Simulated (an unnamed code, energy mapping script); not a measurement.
## EuGe3Rh: J from the energies of magnetic orders

Wanted: the magnetic order of EuGe3Rh, its couplings and an estimate of its ordering temperature, by PBE+U (6 eV).

Method: PBE with U = 6 eV on Eu f, ortho-atomic projectors; plane waves, U on orthogonalised atomic orbitals unless named otherwise, collinear spin, no spin–orbit coupling, in the unnamed code.

## (1) The structure

The structure is tetragonal, space group I4mm (No. 107). The conventional cell has a = 4.410 Å, b = 4.410 Å, c = 10.070 Å, α = 90.00°, β = 90.00°, γ = 90.00°. Eu has 12 Ge at 3.23 to 3.41 Å and 5 Rh at 3.48 to 3.49 Å nearest. Nearest to Ge lie 2 Rh at 2.44 Å and 6 Ge at 2.72 to 3.12 Å and 4 Eu at 3.29 to 3.41 Å. Nearest to Ge lie 1 Rh at 2.39 Å and 4 Ge at 2.72 Å and 4 Eu at 3.23 Å. Nearest to Rh lie 5 Ge at 2.39 to 2.44 Å and 5 Eu at 3.48 to 3.49 Å. Farther neighbours are not listed.

The cell comes from a database of computed structures, and need not be the one that the compound takes in experiment.

The U corrects the self-interaction that lets semilocal functionals spread d and f electrons too far. Its value here is typed, not computed.

## (2) Which atoms carry moments

One run in the crystal's own cell, under PBE with U = 5.4 eV on Eu f, ortho-atomic projectors, shows which elements keep a moment. Transition or f elements with 0.3 μB or more enter the spin model; moments induced on other atoms do not.

File input.yaml:

```yaml
crystal:
  lattice:
    - [-2.20491697, 2.20491697, 5.03500191]
    - [2.20491697, -2.20491697, 5.03500191]
    - [2.20491697, 2.20491697, -5.03500191]
  atoms:
    - { symbol: Eu, position: [0.00195683, 0.00195683, 0.0], spin: 7.0 }
    - { symbol: Ge, position: [0.24426867, 0.74426867, 0.5] }
    - { symbol: Ge, position: [0.74426867, 0.24426867, 0.5] }
    - { symbol: Ge, position: [0.58653914, 0.58653914, 0.0] }
    - { symbol: Rh, position: [0.3487667, 0.3487667, 0.0] }
magnetization:
  spin_polarized: true
kpoints:
  mp_grid: { grid: [10, 10, 10] }
hamiltonian:
  xc: pbe
  hubbard:
    sites: [{ species: Eu, l: f, u_eff: 5.4 }]
    projectors: ortho-atomic
scf:
  occupations: { method: fermi_dirac, width: 0.1 }
output:
  eigenvalues: true
```

Started as:

```
$ dft run input.yaml --threads 4 --pin off --max-ram 8192MiB --backend cpu --events-out ev --progress --plain --runs-dir out
```

Numbers of over 12 decimals in the logs are rounded to 6 here.

What it wrote:

```text
Engine: dft, aarch64-unknown-linux-gnu
Pseudopotentials: kind: paw
Pseudopotential: Eu, paw, valence charge 17, recommended cutoff 420 eV (normal), Eu.paw
Pseudopotential: Ge, paw, valence charge 14, recommended cutoff 420 eV (normal), Ge.paw
Pseudopotential: Rh, paw, valence charge 17, recommended cutoff 420 eV (normal), Rh.paw
Functional definition: PBE
  parameter kappa = 0.804
  parameter beta = 0.066725
  exchange = pbe_x(kappa = kappa, mu = beta*pi^2/3)
  correlation = pbe_c(beta = beta)
Crystal: 5 atoms, lattice volume = 97.914 Å³
Basis set: ecut = 420 eV, 1929 PW (Γ)
Bands: 51, of which v1, the nominal top of the filled ones, is band 38 counted from 1 (37 counted from 0)
Symmetry: 8 space group operations
Space group: I4mm (ITA 107), of the structure as read, at distance tolerance 4.6e-5 Å
Magnetic group: BNS 107.227 (UNI 887), of the structure as read, at distance tolerance 4.6e-5 Å
k-points: 102 of 1000 (time reversal used)
Non-local potential: Eu, projectors of the file, l = 0: 3, l = 1: 2, l = 2: 2, l = 3: 3
Non-local potential: Ge, projectors of the file, l = 0: 2, l = 1: 2, l = 2: 3, l = 3: 1
Non-local potential: Rh, projectors of the file, l = 0: 3, l = 1: 2, l = 2: 2, l = 3: 1
PAW form: soft (Blöchl's): semilocal exchange-correlation on the pseudo side does not see the compensation charge
PAW one-centre angular grid: Eu, 590 points (default); XC on 64 Gauss nodes
PAW one-centre angular grid: Ge, 590 points (default); XC on 64 Gauss nodes
PAW one-centre angular grid: Rh, 590 points (default); XC on 64 Gauss nodes
Initial density: superposition of atomic densities (chi_scale 0.1, normalization cell, long waves kept (reshape's long-wave potential 0.01 eV rms))
Initial wavefunctions: pseudopotential atomic-orbital guess
Functional: x = pbe(κ = 0.804, μ = 0.219515), c = pbe(β = 0.066725)
SCF iter   1: F=—  HF=-28057.171390 eV  |F-HF|=—  |Δ(HF+E_count)|=         —  Δρ=6.28e-2 (↑6.28e-2 ↓5.35e-2)  dr2=1.65e1  dr2_m=4.90e-1  M=6.854 μB ∫|m|=7.064 μB  β_m=0.30  ethr=3.10e-3  ⟨swp⟩=6.3  Hψ=36190  notcnv=0  defer=12
preconditioner: auto → Kerker (q_TF=auto, 2.615 Å⁻¹)  [metal: Δε(μ)=0.013 eV  Ē_g=18.816 eV  σ=0.100 eV  W_gap=0.03  n_scr=32 (ndim 8)  ℏωp=30.5 eV  f_vac=0.000  D(μ)=1.88/eV (n_scr^D=10)]
spin=Collinear: Kerker preconditioning applied to the charge; magnetization (m = ρ↑ − ρ↓) channel mixes plain (no charge-response kernel on spin).
SCF iter   2: F=—  HF=-28056.118388 eV  |F-HF|=—  |Δ(HF+E_count)|=    1.05e0  Δρ=2.53e-2 (↑2.53e-2 ↓1.90e-2)  dr2=8.60e-1  dr2_m=2.08e-1  M=6.863 μB ∫|m|=7.023 μB  β_m=0.34  ethr=3.10e-3  ⟨swp⟩=2.9  Hψ=22379  notcnv=0
[...]
SCF iter   6: F=—  HF=-28057.112134 eV  |F-HF|=—  |Δ(HF+E_count)|=   3.00e-7  Δρ=5.13e-5 (↑5.13e-5 ↓2.15e-5)  dr2=3.82e-6  dr2_m=4.33e-7  M=6.970 μB ∫|m|=7.141 μB  β_m=0.77  ethr=1.37e-8  ⟨swp⟩=2.0  Hψ=17576  notcnv=0
SCF iter   7: F=—  HF=-28057.112136 eV  |F-HF|=—  |Δ(HF+E_count)|=   1.88e-6  Δρ=2.17e-5 (↑2.17e-5 ↓7.72e-6)  dr2=5.77e-7  dr2_m=9.01e-8  M=6.970 μB ∫|m|=7.140 μB  β_m=0.84  ethr=5.03e-9  ⟨swp⟩=2.0  Hψ=14477  notcnv=0
SCF iter   8: F=—  HF=-28057.112136 eV  |F-HF|=—  |Δ(HF+E_count)|=   3.46e-7  Δρ=5.57e-6 (↑5.57e-6 ↓2.70e-6)  dr2=6.17e-8  dr2_m=5.30e-9  M=6.970 μB ∫|m|=7.140 μB  β_m=0.81  ethr=7.59e-10  ⟨swp⟩=2.0  Hψ=16864  notcnv=0
SCF iter   9: F=-28057.112136 eV  HF=-28057.112136 eV  |F-HF|=7.77e-9  |Δ(HF+E_count)|=   1.43e-8  Δρ=1.39e-6 (↑1.39e-6 ↓1.12e-6)  dr2=8.81e-9  dr2_m=1.71e-10  M=6.970 μB ∫|m|=7.140 μB  ethr=8.11e-11  ⟨swp⟩=2.4  Hψ=33418  notcnv=0
SCF 1 converged in 9 iterations: F = -28057.112136 eV  dr2 = 8.81e-9
[...]
the search or the solves at the SCF's close seem to have found levels that the self-consistency loop had missed (the run counts 1). By its estimate they hold under 1e-12 electrons; where the run keeps them, the occupations were computed again with them
SCF converged after 18 iterations (9 of them in the search for the orbital order of the open f shells)
Magnetization: 6.9700 μB (41.4850 up, 34.5150 down)
Absolute magnetization: 7.1392 μB (∫|ρ↑−ρ↓|, with the PAW one-centre terms)
Spin contamination: 0.1069 ħ² per cell (⟨S²⟩ above its minimum at these occupations)
Per-site moments (μB) at R_I (Å): [(6.887715, 1.333389), (-0.011139, 1.007800), (-0.011139, 1.007800), (-0.00915903, 0.987677), (-0.026544, 0.987677)]
Free energy (F): -28057.112136 eV
Harris-Foulkes:  -28057.112136 eV  (|F-HF|=7.77e-9)
Internal energy: -28057.053572 eV  (E = F + TS)
E sigma→0 (E₀):  -28057.082854 eV
Entropy (-TS):   -0.058565 eV (-11.713 meV/atom)
Fermi energy:    13.307991 eV
--- Per-component energies (eV) ---
  E_band       = -443.403213
  E_kinetic    = 1263.800452
  E_local      = -10417.604426  (includes V_loc(G=0)·N_el)
  E_nonlocal   = 2086.008839
  E_hartree    = 4376.179333
  E_xc         = -628.767791
  E_vxc        = -679.248452  (∫ρ·V_xc dr)
  E_hubbard    = 0.252553  (on-site DFT+U / exact-exchange correction)
  E_vhub       = -18.202059  (the Hubbard potential's part of the band-sum identity)
  E_paw        = -16034.641676  (= ΣΔE_a)
  E_vpaw       = -1430.519405  (= ΣTr[D̂ρ^β])
  E_aug_tail   = 0.001819  (compensation charges beyond the density's cutoff)
  E_ewald      = -8702.282675
  E_smearing   = -0.058565  (= −TS)
  E_closure    = 0.000000  (closes the sum)
  Σ components = -28057.112136   (vs F -28057.112136, Δ=0.00e0)
--- Band table (eV; the first three rows and the last of 204) ---
  k-point 0 ↑: bands = [... 34 lower, 11.8957, 11.8957, 11.9925, 12.0148, 12.0901, 12.1861, 12.1861, 14.2605, ... 9 higher]
  k-point 1 ↑: bands = [... 34 lower, 11.8552, 11.8969, 11.9217, 12.0135, 12.0477, 12.3665, 12.5035, 13.3011, ... 9 higher]
  k-point 2 ↑: bands = [... 34 lower, 11.8458, 11.8896, 11.9308, 12.0120, 12.0482, 12.3154, 12.4168, 12.7012, ... 9 higher]
  k-point 101 ↓: bands = [... 34 lower, 15.5272, 15.5272, 15.8032, 15.8338, 16.9535, 16.9847, 17.0661, 17.0661, ... 9 higher]
Occupation matrices written to <dir>
```

Wall time 82 s (4 threads of Arm Neoverse V2, shared host); peak memory 1.2 GiB.

Reading the cycles: dr2 is the Hartree energy of the density residual (eV), the measure of convergence; HF is the Harris–Foulkes estimate of the energy, which meets the free energy F at convergence.

Spin moment in the sphere by atom:

| atom | spin moment in the sphere (μB) |
| --- | --- |
| Eu1 | 6.89 |
| Ge2 | -0.01 |
| Ge3 | -0.01 |
| Ge4 | -0.01 |
| Rh5 | -0.03 |

The run ends ferromagnetic; Eu carries the moments.

## (3) A run to fix the orbital filling

A corrected shell can settle in several orbital fillings. One parallel run, with an occupation width a fifth wider than the orders use, therefore is to supply the occupation matrices. All orders start from them.

input.yaml: that of step 2 with these lines changed.

```diff
@@ -18,6 +18,6 @@
   hubbard:
-    sites: [{ species: Eu, l: f, u_eff: 5.4 }]
+    sites: [{ species: Eu, l: f, u_eff: 6.0 }]
     projectors: ortho-atomic
 scf:
-  occupations: { method: fermi_dirac, width: 0.1 }
+  occupations: { method: fermi_dirac, width: 0.12 }
 output:
```

What it wrote:

```text
[...]
Crystal: 5 atoms, lattice volume = 97.914 Å³
Basis set: ecut = 420 eV, 1929 PW (Γ)
Bands: 51, of which v1, the nominal top of the filled ones, is band 38 counted from 1 (37 counted from 0)
Symmetry: 8 space group operations
[...]
k-points: 102 of 1000 (time reversal used)
[...]
SCF iter   1: F=—  HF=-28057.086329 eV  |F-HF|=—  |Δ(HF+E_count)|=         —  Δρ=6.40e-2 (↑6.40e-2 ↓5.36e-2)  dr2=1.68e1  dr2_m=5.14e-1  M=6.881 μB ∫|m|=7.086 μB  β_m=0.30  ethr=3.10e-3  ⟨swp⟩=6.2  Hψ=36153  notcnv=0  defer=16
[...]
SCF iter   9: F=-28057.098582 eV  HF=-28057.098582 eV  |F-HF|=1.68e-9  |Δ(HF+E_count)|=  6.00e-10  Δρ=9.76e-7 (↑9.76e-7 ↓9.00e-7)  dr2=5.58e-9  dr2_m=4.84e-11  M=6.983 μB ∫|m|=7.149 μB  ethr=4.46e-11  ⟨swp⟩=2.2  Hψ=32416  notcnv=0
SCF 1 converged in 9 iterations: F = -28057.098582 eV  dr2 = 5.58e-9
[...]
SCF converged after 18 iterations (9 of them in the search for the orbital order of the open f shells)
Magnetization: 6.9827 μB (41.4913 up, 34.5087 down)
Absolute magnetization: 7.1481 μB (∫|ρ↑−ρ↓|, with the PAW one-centre terms)
[...]
Per-site moments (μB) at R_I (Å): [(6.898663, 1.333389), (-0.010833, 1.007800), (-0.010833, 1.007800), (-0.00889775, 0.987677), (-0.026206, 0.987677)]
Free energy (F): -28057.098582 eV
[...]
Internal energy: -28057.012970 eV  (E = F + TS)
E sigma→0 (E₀):  -28057.055776 eV
Entropy (-TS):   -0.085612 eV (-17.122 meV/atom)
Fermi energy:    13.305755 eV
[...]
--- Band table (eV; the first three rows and the last of 204) ---
  k-point 0 ↑: bands = [... 34 lower, 11.6904, 11.6904, 11.7897, 11.8133, 11.9034, 12.1785, 12.1785, 14.2490, ... 9 higher]
  k-point 1 ↑: bands = [... 34 lower, 11.6632, 11.6887, 11.7174, 11.8309, 11.8561, 12.3555, 12.4688, 13.2819, ... 9 higher]
  k-point 2 ↑: bands = [... 34 lower, 11.6513, 11.6806, 11.7238, 11.8530, 11.8545, 12.2257, 12.3986, 12.6805, ... 9 higher]
  k-point 101 ↓: bands = [... 34 lower, 15.5333, 15.5333, 15.8046, 15.8417, 16.9570, 16.9920, 17.0639, 17.0639, ... 9 higher]
Occupation matrices written to <dir>
```

The job ended after 75 s (4 threads; peak memory 1.2 GiB).

Read from the output:

- final state: ferromagnetic
- electrons in the corrected shells: 6.937 e
- largest moment: 6.899 μB

## (4) Order 1: parallel, cell A of 10 atoms

Each cell gets its own parallel run on the same mesh, so that most of the mesh error cancels in the differences.

File input.yaml:

```yaml
crystal:
  lattice:
    - [4.40983394, 0.0, 0.0]
    - [2.20491697, -2.20491697, -5.03500191]
    - [2.20491697, 6.61475091, -5.03500191]
  atoms:
    - { symbol: Eu, position: [0.00195683, 0.997064755, 0.999021585], spin: 7.0 }
    - { symbol: Eu, position: [0.00195683, 0.497064755, 0.499021585], spin: 7.0 }
    - { symbol: Ge, position: [0.74426867, 0.633596995, 0.877865665] }
    - { symbol: Ge, position: [0.74426867, 0.133596995, 0.377865665] }
    - { symbol: Ge, position: [0.24426867, 0.383596995, 0.127865665] }
    - { symbol: Ge, position: [0.24426867, 0.883596995, 0.627865665] }
    - { symbol: Ge, position: [0.58653914, 0.12019129, 0.70673043] }
    - { symbol: Ge, position: [0.58653914, 0.62019129, 0.20673043] }
    - { symbol: Rh, position: [0.3487667, 0.47684995, 0.82561665] }
    - { symbol: Rh, position: [0.3487667, 0.97684995, 0.32561665] }
magnetization:
  spin_polarized: true
kpoints:
  mp_grid: { grid: [8, 8, 8] }
hamiltonian:
  xc: pbe
  hubbard:
    sites:
      - { species: Eu, l: f, u_eff: 6.0 }
      - { site: 0, l: f, u_eff: 6.0, starting_ns: [{ spin: up, occupation_matrix: eu1_major }, { spin: down, occupation_matrix: eu1_minor }] }
      - { site: 1, l: f, u_eff: 6.0, starting_ns: [{ spin: up, occupation_matrix: eu1_major }, { spin: down, occupation_matrix: eu1_minor }] }
    projectors: ortho-atomic
    occupation_matrices:
      eu1_major:
        matrix:
          - [0.988, 0.0, 0.0, 0.0, 0.0, 0.0, 0.0]
          - [0.0, 0.991, 0.0, 0.0, 0.0, -0.003, 0.0]
          - [0.0, 0.0, 0.991, 0.0, 0.0, 0.0, 0.003]
          - [0.0, 0.0, 0.0, 0.991, 0.0, 0.0, 0.0]
          - [0.0, 0.0, 0.0, 0.0, 0.986, 0.0, 0.0]
          - [0.0, -0.003, 0.0, 0.0, 0.0, 0.99, 0.0]
          - [0.0, 0.0, 0.003, 0.0, 0.0, 0.0, 0.99]
      eu1_minor:
        matrix:
          - [0.002, 0.0, 0.0, 0.0, 0.0, 0.0, 0.0]
          - [0.0, 0.001, 0.0, 0.0, 0.0, 0.0, 0.0]
          - [0.0, 0.0, 0.001, 0.0, 0.0, 0.0, 0.0]
          - [0.0, 0.0, 0.0, 0.002, 0.0, 0.0, 0.0]
          - [0.0, 0.0, 0.0, 0.0, 0.002, 0.0, 0.0]
          - [0.0, 0.0, 0.0, 0.0, 0.0, 0.001, 0.0]
          - [0.0, 0.0, 0.0, 0.0, 0.0, 0.0, 0.001]
scf:
  occupations: { method: fermi_dirac, width: 0.1 }
output:
  eigenvalues: true
  write_density: true
  write_potential: true
  elf: true
  volumetric_format: npy
```

What it wrote:

```text
[...]
Crystal: 10 atoms, lattice volume = 195.828 Å³
Basis set: ecut = 420 eV, 3837 PW (Γ)
Bands: 100, of which v1, the nominal top of the filled ones, is band 76 counted from 1 (75 counted from 0)
Symmetry: 4 space group operations
[...]
k-points: 150 of 512 (time reversal used)
[...]
Starting moments: Σ|m| = 14 μB on 2 of 10 sites
[...]
SCF iter   1: F=—  HF=-56111.323218 eV  |F-HF|=—  |Δ(HF+E_count)|=         —  Δρ=2.09e-1 (↑2.09e-1 ↓1.58e-1)  dr2=1.10e1  dr2_m=5.93e1  M=14.510 μB ∫|m|=15.063 μB  β_m=1.00  ethr=3.10e-3  ⟨swp⟩=5.9  Hψ=98472  notcnv=0  defer=85
[...]
SCF iter   9: F=—  HF=-56114.033775 eV  |F-HF|=—  |Δ(HF+E_count)|=   1.33e-1  Δρ=1.21e-3 (↑1.21e-3 ↓6.67e-4)  dr2=1.06e-3  dr2_m=1.52e-3  M=13.956 μB ∫|m|=14.295 μB  β_m=0.30  ethr=4.60e-7  ⟨swp⟩=2.5  Hψ=52039  notcnv=0  defer=2901
[...]
spin-set hold released at iteration 9 (settled: charge residual and site-moment steps within their bounds): the magnetisation degrees of freedom join the quasi-Newton model from the next iteration; the mixer history was flushed
SCF iter  10: F=—  HF=-56114.099272 eV  |F-HF|=—  |Δ(HF+E_count)|=   6.55e-2  Δρ=6.99e-4 (↑4.52e-4 ↓6.99e-4)  dr2=1.74e-4  dr2_m=5.51e-4  M=13.963 μB ∫|m|=14.301 μB  β_m=0.65  ethr=4.60e-7  ⟨swp⟩=2.0  Hψ=47714  notcnv=0  defer=2897
[...]
SCF iter  16: F=-56114.166637 eV  HF=-56114.166637 eV  |F-HF|=4.60e-8  |Δ(HF+E_count)|=   3.05e-8  Δρ=2.51e-6 (↑2.51e-6 ↓2.40e-6)  dr2=7.47e-8  dr2_m=7.02e-10  M=13.964 μB ∫|m|=14.300 μB  ethr=6.58e-11  ⟨swp⟩=12.0  Hψ=143865  notcnv=0
SCF 1 converged in 16 iterations: F = -56114.166637 eV  dr2 = 7.47e-8
[...]
SCF converged after 16 iterations
Magnetization: 13.9638 μB (82.9819 up, 69.0181 down)
Absolute magnetization: 14.2973 μB (∫|ρ↑−ρ↓|, with the PAW one-centre terms)
[...]
Per-site moments (μB) at R_I (Å): [(6.898712, 1.333389), (6.898712, 1.333389), (-0.010844, 1.007800), (-0.010844, 1.007800), (-0.010637, 1.007800), (-0.010637, 1.007800), (-0.00902917, 0.987677), (-0.00902917, 0.987677), (-0.026874, 0.987677), (-0.026874, 0.987677)]
Free energy (F): -56114.166637 eV
[...]
Internal energy: -56114.047283 eV  (E = F + TS)
E sigma→0 (E₀):  -56114.106960 eV
Entropy (-TS):   -0.119353 eV (-11.935 meV/atom)
Fermi energy:    13.296532 eV
[...]
--- Specified on-site occupations, and those of the state reported ---
  electrons in the specified blocks: 13.8740 specified, 13.8749 found
  site 0 (l=f) ↓: largest change of an orbital's occupation 0.0007; electrons 0.0100 specified, 0.0109 found; spectral distance 0.0009
[...]
site 0 (l=f) ↑: largest change of an orbital's occupation 0.0005; electrons 6.9270 specified, 6.9265 found; spectral distance 0.0008
[...]
--- Band table (eV; the first three rows and the last of 300) ---
  k-point 0 ↑: bands = [... 72 lower, 11.7252, 11.7599, 11.7657, 11.7917, 11.8146, 11.9051, 12.0010, 12.1777, ... 20 higher]
  k-point 1 ↑: bands = [... 72 lower, 11.7216, 11.7585, 11.7707, 11.7728, 11.8189, 11.8724, 12.0400, 12.2250, ... 20 higher]
  k-point 2 ↑: bands = [... 72 lower, 11.7179, 11.7446, 11.7549, 11.7942, 11.7984, 11.8718, 12.1438, 12.3237, ... 20 higher]
  k-point 149 ↓: bands = [... 72 lower, 15.9397, 15.9397, 16.6551, 16.6551, 17.3514, 17.3514, 17.8445, 17.8445, ... 20 higher]
Occupation matrices written to <dir>
```

Elapsed: 5.9 min, on 4 threads; peak memory 4.4 GiB.

Spin moment in the sphere by atom:

| atom | spin moment in the sphere (μB) |
| --- | --- |
| Eu1 | 6.90 |
| Eu2 | 6.90 |
| Ge3 | -0.01 |
| Ge4 | -0.01 |
| Ge5 | -0.01 |
| Ge6 | -0.01 |
| Ge7 | -0.01 |
| Ge8 | -0.01 |
| Rh9 | -0.03 |
| Rh10 | -0.03 |

The run ends ferromagnetic.

Spin density in the ac plane at fractional y = 0.477, with atoms of Eu and Rh within 0.2 Å of it.

Ten even steps from '0' (0 e/Å³) to '9' (14 e/Å³), each cell a mean:
```
00000000000000
00000000000000
00000000000000
00000000000000
00000000000000
00000000000000
00000000000000
00000000000000
00000000000000
00000000000000
31000000000013
95100000000016
64100000000002
11000000000000
00000000000000
00000000000000
00000000000000
00000000000000
00000000000000
00000000000000
00000000000000
00000000000000
00000000000000
00000000000000
```
Columns run along a (4.4 Å), rows up along c (8.6 Å). Atoms in or near the plane, at fractional coordinates: Eu at (0.00, 0.50), Rh at (0.35, 0.83).

ELF in the ac plane at fractional y = 0.477, with atoms of Eu and Rh within 0.2 Å of it. It is the smooth field of the valence electrons, not physical close to the nuclei.

Ten even steps from '_' (0.05) to '@' (0.78), each cell a mean:
```
==------==------============
++----==++==----++++======++
++--==##%%%%**--==++++==++++
++--==%%@@@@%%++--++**++++**
++----##@@@@@@**----++******
==--::++##%%%%**----==++++++
::::------====--::----::....
__..::----::::::--::..______
==::....::------::..__::==++
@@##==..__..::::..__..**%%@@
##@@%%==______..____::%%@@%%
__**@@##..__________::%%@@==
==##@@##::____..____..**@@%%
@@@@@@**..__..::::..__::**@@
**##++::__..--==++==::__..==
......____::==******++::____
........::--++++++++++==--..
++++++++++++++========++++==
****++******++++======++****
++======++****++======++****
==--::::--==++++++++++++++++
==--::..--==================
==============--::------::--
--==++++++++==--------------
```
Columns run along a (4.4 Å), rows up along c (8.6 Å). Atoms in or near the plane, at fractional coordinates: Eu at (0.00, 0.50), Rh at (0.35, 0.83).

(Continued in part 2 of 3.)

[Logs and program files are shortened in this print: banners, set-up blocks, solver, clock and traceback lines can be left out without a mark of their own.]

[Logs are printed without paths, hosts, clocks, repeated set-up lines and the standing remarks that a program may print on its own settings, such as how far it seeks lower states.]

[Hosts, paths, dates, database ids (printed as entryN), source tags and the programs' standing remarks are cut or masked in the printed files.]

[Where a cell is said to come from a database of computed structures, the database is the Materials Project.]
